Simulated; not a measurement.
# The valence band of NaClO4 as photoemission sees it, part 3 of 3

Wanted: projected DOS of NaClO4, weighted into photoemission and X-ray emission spectra, at several levels of theory.

DFT, PBEsol, plane-wave PAW, default files, scalar-relativistic (the session's first sound run).

So far. Step 3 (With r²SCAN): At this level the gap is 6.60 eV on the path. Step 4 (With LDA): At this level the gap is 5.60 eV on the path.

## Step 6: Another try

In this try the input is made faulty on purpose, to show what that does.

This step: DFT, PBEsol, plane-wave PAW, default files, scalar-relativistic; changed: kpoints.mp_grid.grid = [1, 1, 1], scf.max_iter = 60.

File input.yaml:

```yaml
crystal:
  lattice:
    - [-2.4627043181, 2.4627043181, 3.1530216]
    - [2.4627043181, -2.4627043181, 3.1530216]
    - [2.4627043181, 2.4627043181, -3.1530216]
  atoms:
    - { symbol: Cl, position: [0.0, 0.0, 0.0] }
    - { symbol: Na, position: [0.5, 0.5, 0.0] }
    - { symbol: O, position: [0.69785418, 0.69785418, 0.66335737] }
    - { symbol: O, position: [0.30214582, 0.96550319, 0.0] }
    - { symbol: O, position: [0.96550319, 0.30214582, 0.0] }
    - { symbol: O, position: [0.03449681, 0.03449681, 0.33664263] }
kpoints:
  mp_grid: { grid: [1, 1, 1] }
scf:
  occupations: { method: fermi_dirac, width: 0.02 }
  n_extra_bands: 16
  max_iter: 60
hamiltonian:
  xc: pbesol
  pseudopotentials: { kind: paw }
output:
  forces: true
  stress: true
  dos:
    projected: true
    de: 0.05
    e_range: [-30, 12]
    nscf_kmesh: { grid: [12, 12, 12] }
```

Started as:

```sh
$ dft run input.yaml --threads 2 --pin off --max-ram 4096MiB --backend cpu --events-out ev --progress --plain --runs-dir out
```

Numbers of over 12 decimals in the logs are rounded to 6 here.

The log of the run:

```text
[...]
Crystal: 6 atoms, lattice volume = 76.491 Å³
Basis set: ecut = 420 eV, 1487 PW (Γ), exchange–correlation on 64×64×64 points (8 copies of the dense FFT grid, shifted against one another)
Bands: 36, of which v1, the nominal top of the filled ones, is band 20 counted from 1 (19 counted from 0)
Symmetry: 8 space group operations
[...]
k-points: 1
[...]
SCF iter   1: F=—  HF=-4773.386929 eV  |F-HF|=—  |Δ(HF+E_count)|=         —  Δρ=1.14e-2  dr2=4.05e-2  ethr=1.77e-3  ⟨swp⟩=6.0  Hψ=181  notcnv=0  defer=2
[...]
SCF iter   7: F=-4773.384438 eV  HF=-4773.384438 eV  |F-HF|=7.00e-10  |Δ(HF+E_count)|=   3.05e-7  Δρ=2.30e-6  dr2=1.99e-9  ethr=2.50e-10  ⟨swp⟩=10.0  Hψ=188  notcnv=0
SCF 1 converged in 7 iterations: F = -4773.384438 eV  dr2 = 1.99e-9
[...]
SCF converged after 7 iterations
Free energy (F): -4773.384438 eV
[...]
Internal energy: -4773.384438 eV  (E = F + TS)
E sigma→0 (E₀):  -4773.384438 eV
Fermi energy:    5.004577 eV
[...]
--- Forces (eV/Å), atoms counted from 1 ---
  atom   1  Cl    -0.00000000     0.00000000     0.00000000
  atom   2  Na    -0.00000000     0.00000000     0.00000000
  atom   3  O     -0.03744053    -0.03744053     0.12588625
  atom   4  O     -0.03744053     0.03744053    -0.12588625
  atom   5  O      0.03744053    -0.03744053    -0.12588625
  atom   6  O      0.03744053     0.03744053     0.12588625
  max |Σ_I F_I| component: 0.00e0 eV/Å
--- Stress (GPa, compression-positive) ---
        0.562733       0.000000       0.000000
       -0.000000       0.562733       0.000000
        0.000000       0.000000      -1.082033
  P = ⅓ Tr σ = 0.0145 GPa (0.145 kbar)
--- Band table (eV) ---
  k-point 0: bands = [... 16 lower, 0.2953, 1.5413, 1.6680, 1.6680, 8.3273, 10.1361, 10.9220, 10.9220, ... 12 higher]
```

The job ended after 16 s (2 threads of Arm Neoverse V2, shared host; peak memory 0.45 GiB).

Residual by cycle:

cycle, log10 residual and a bar from the least value:
```
        1       -1.4 ##############################
        2       -2.3 ##########################
        3       -2.9 ########################
        4       -3.9 ####################
        5       -5.7 ############
        6       -6.7 ########
        7       -8.7
```

The run finished. A setting was moved off its sound value on purpose, so it serves as a test and not as the result.

The fault put into the input: one k-point for a small cell (kpoints.mp_grid.grid = [1, 1, 1]).

Side by side:

```tsv
quantity	this run	sound run	difference
free energy (eV)	-4773.4	-4773.8	0.367
energy at zero smearing (eV)	-4773.4	-4773.8	0.367
Fermi energy (eV)	5.0046	5.4357	-0.431
pressure (GPa)	0.014478	3.4561	-3.44
gap on the k-mesh (eV)	6.6593	5.7928	0.867
share of occupied states in no projected shell (of the occupied states in the window)	0.0171	0.0163	8.0e-4
```

One result that differs is the pressure, 0.0145 GPa against 3.46 GPa.

## Step 7: Other settings

This step: DFT, PBEsol, plane-wave PAW, default files, scalar-relativistic; changed: scf.occupations.method = "tetrahedron".

Some settings are changed to see whether the read-outs move.

input.yaml, as its differences from that of step 6:

```diff
@@ -13,7 +13,6 @@
 kpoints:
-  mp_grid: { grid: [1, 1, 1] }
+  mp_grid: { grid: [8, 8, 8] }
 scf:
-  occupations: { method: fermi_dirac, width: 0.02 }
+  occupations: { method: tetrahedron }
   n_extra_bands: 16
-  max_iter: 60
 hamiltonian:
```

The log of the run:

```text
Warning: output.forces, output.stress, relax.cell or npt_langevin: where a Kohn–Sham band that disperses or a degenerate level is filled in part under the method tetrahedron, the forces or the stress that this run publishes need not agree with its energy (scf.occupations.method in the input reference, under Limitations); prefer a smearing scheme for the forces or the stress
[...]
Crystal: 6 atoms, lattice volume = 76.491 Å³
Basis set: ecut = 420 eV, 1487 PW (Γ), exchange–correlation on 64×64×64 points (8 copies of the dense FFT grid, shifted against one another)
Bands: 36, of which v1, the nominal top of the filled ones, is band 20 counted from 1 (19 counted from 0)
Symmetry: 8 space group operations
[...]
k-points: 59 of 512 (time reversal used)
[...]
SCF iter   1: F=—  HF=-4773.758376 eV  |F-HF|=—  |Δ(HF+E_count)|=         —  Δρ=9.55e-3  dr2=4.82e-2  ethr=1.77e-3  ⟨swp⟩=6.1  Hψ=10855  notcnv=0  defer=136
[...]
SCF iter   6: F=-4773.751469 eV  HF=-4773.751469 eV  |F-HF|=1.78e-7  |Δ(HF+E_count)|=   2.82e-6  Δρ=1.65e-5  dr2=7.34e-8  ethr=2.50e-10  ⟨swp⟩=8.7  Hψ=10667  notcnv=0
SCF 1 converged in 6 iterations: F = -4773.751469 eV  dr2 = 7.34e-8
[...]
SCF converged after 6 iterations
Stability not checked: this state was not tested for a lower state beside it, because cold or Methfessel-Paxton smearing, or corrected tetrahedra, fill the levels in a way that the test cannot read (fill_not_monotonic; see scf.lower_state_search)
Free energy (F): -4773.751469 eV
[...]
Internal energy: -4773.751469 eV  (E = F + TS)
E sigma→0 (E₀):  -4773.751469 eV
Fermi energy:    2.531776 eV
[...]
--- Forces (eV/Å), atoms counted from 1 ---
  atom   1  Cl    -0.00000000    -0.00000000     0.00000000
  atom   2  Na     0.00000000     0.00000000    -0.00000000
  atom   3  O     -0.30396104    -0.30396104    -0.32195998
  atom   4  O     -0.30396104     0.30396104     0.32195998
  atom   5  O      0.30396104    -0.30396104     0.32195998
  atom   6  O      0.30396104     0.30396104    -0.32195998
  max |Σ_I F_I| component: 1.11e-16 eV/Å
--- Stress (GPa, compression-positive) ---
        3.346076      -0.000000       0.000000
       -0.000000       3.346076      -0.000000
       -0.000000      -0.000000       3.676386
  P = ⅓ Tr σ = 3.4562 GPa (34.562 kbar)
--- Band table (eV; the first three rows and the last of 59) ---
  k-point 0: bands = [... 16 lower, 0.2748, 1.5231, 1.6546, 1.6546, 8.3245, 10.1494, 10.9391, 10.9391, ... 12 higher]
  k-point 1: bands = [... 16 lower, 0.2221, 1.6257, 1.6769, 1.7146, 8.6215, 10.1926, 10.8266, 10.8555, ... 12 higher]
  k-point 2: bands = [... 16 lower, 0.1368, 1.7711, 1.8525, 1.8682, 9.2786, 10.2652, 10.5656, 10.6499, ... 12 higher]
  k-point 58: bands = [... 16 lower, -0.6346, 2.1974, 2.1974, 2.5318, 10.0964, 10.0964, 10.1761, 10.6788, ... 12 higher]
```

It took 22 s on 2 threads; peak memory 0.45 GiB.

This step gave:

| Quantity | Value |
| --- | --- |
| Fermi energy | 2.532 eV |

Side by side:

```tsv
quantity	this run	base run	difference
gap on the k-mesh (eV)	5.7928	5.7928	-1.2e-6
```

The gap on the k-mesh moves by 0.00 eV at most against the base run, and the converged energy is the same to the last digits.

## Step 8: Summary of results

* least gap on the mesh and the path: 5.79 eV
* strongest listed peak within 13 eV of the zero, at 1486.7 eV: 7.2 eV binding, mostly O 2s
* PBEsol (34 s on 2 threads): gap 5.79 eV, highest Al Kα peak within 13 eV at 7.2 eV (O 2s)
* r²SCAN (56 s on 2 threads): gap 6.60 eV, highest Al Kα peak within 13 eV at 7.4 eV (O 2s)
* LDA (34 s on 2 threads): gap 5.60 eV, highest Al Kα peak within 13 eV at 7.2 eV (O 2s)
* coarse-dos (8.8 s on 2 threads): gap 5.79 eV on a coarse mesh, an upper bound, highest Al Kα peak within 13 eV at 7.2 eV (O 2s)
* other settings (22 s on 2 threads): gap 5.79 eV, highest Al Kα peak within 13 eV at 7.2 eV (O 2s)

**Reading.** NaClO4 is an insulator or semiconductor at the base level (gap 5.79 eV), and its valence spectrum changes with photon energy as the shells' cross sections do. At 1486.7 eV the valence spectrum has its highest listed peaks within 13 eV at 7.2 eV (O 2s) and 9.6 eV (O 2s), and the deeper O 2s line at 20.0 eV is higher still. The shell named is the one with most of the intensity, cross sections included, not always the one with most states there. In the main run, from 1486.7 eV towards hard X-rays the Cl 3s share grows by 15 points, as its cross section falls more slowly with photon energy than those of the shells it gains on. With r²SCAN, the gap on the path moves from 5.79 to 6.60 eV. With LDA, the gap on the path moves from 5.79 to 5.60 eV. With coarser mesh for the DOS, the gap stays within 0.02 eV. At 150 eV the area is led by Na 2p (38 %), at 8047.8 eV by O 2s (62 %), since cross sections fall faster with photon energy for shells of higher angular momentum. Kohn–Sham levels aren't quasiparticle energies, so peak positions are approximate. Each run has its own recipe for the spectra (widths, photon energies, in some runs the light), so peak heights and places can differ between runs for that reason too. The structure comes from a computed Materials Project entry, not from a measurement. Semilocal Kohn–Sham gaps are too small as a rule.

[Logs are printed without paths, hosts, clocks, repeated set-up lines and the standing remarks that a program may print on its own settings, such as how far it seeks lower states.]

[Hosts, paths, dates, database ids (printed as entryN), source tags and the programs' standing remarks are cut or masked in the printed files.]

[Maps of the electrostatic potential energy from the program leave out the sawtooth potential of an applied field or a dipole correction, so their vacuum need not be flat; work functions include it.]

[Peak lists hold at most the 14 tallest peaks of each spectrum; further lines can be left out.]
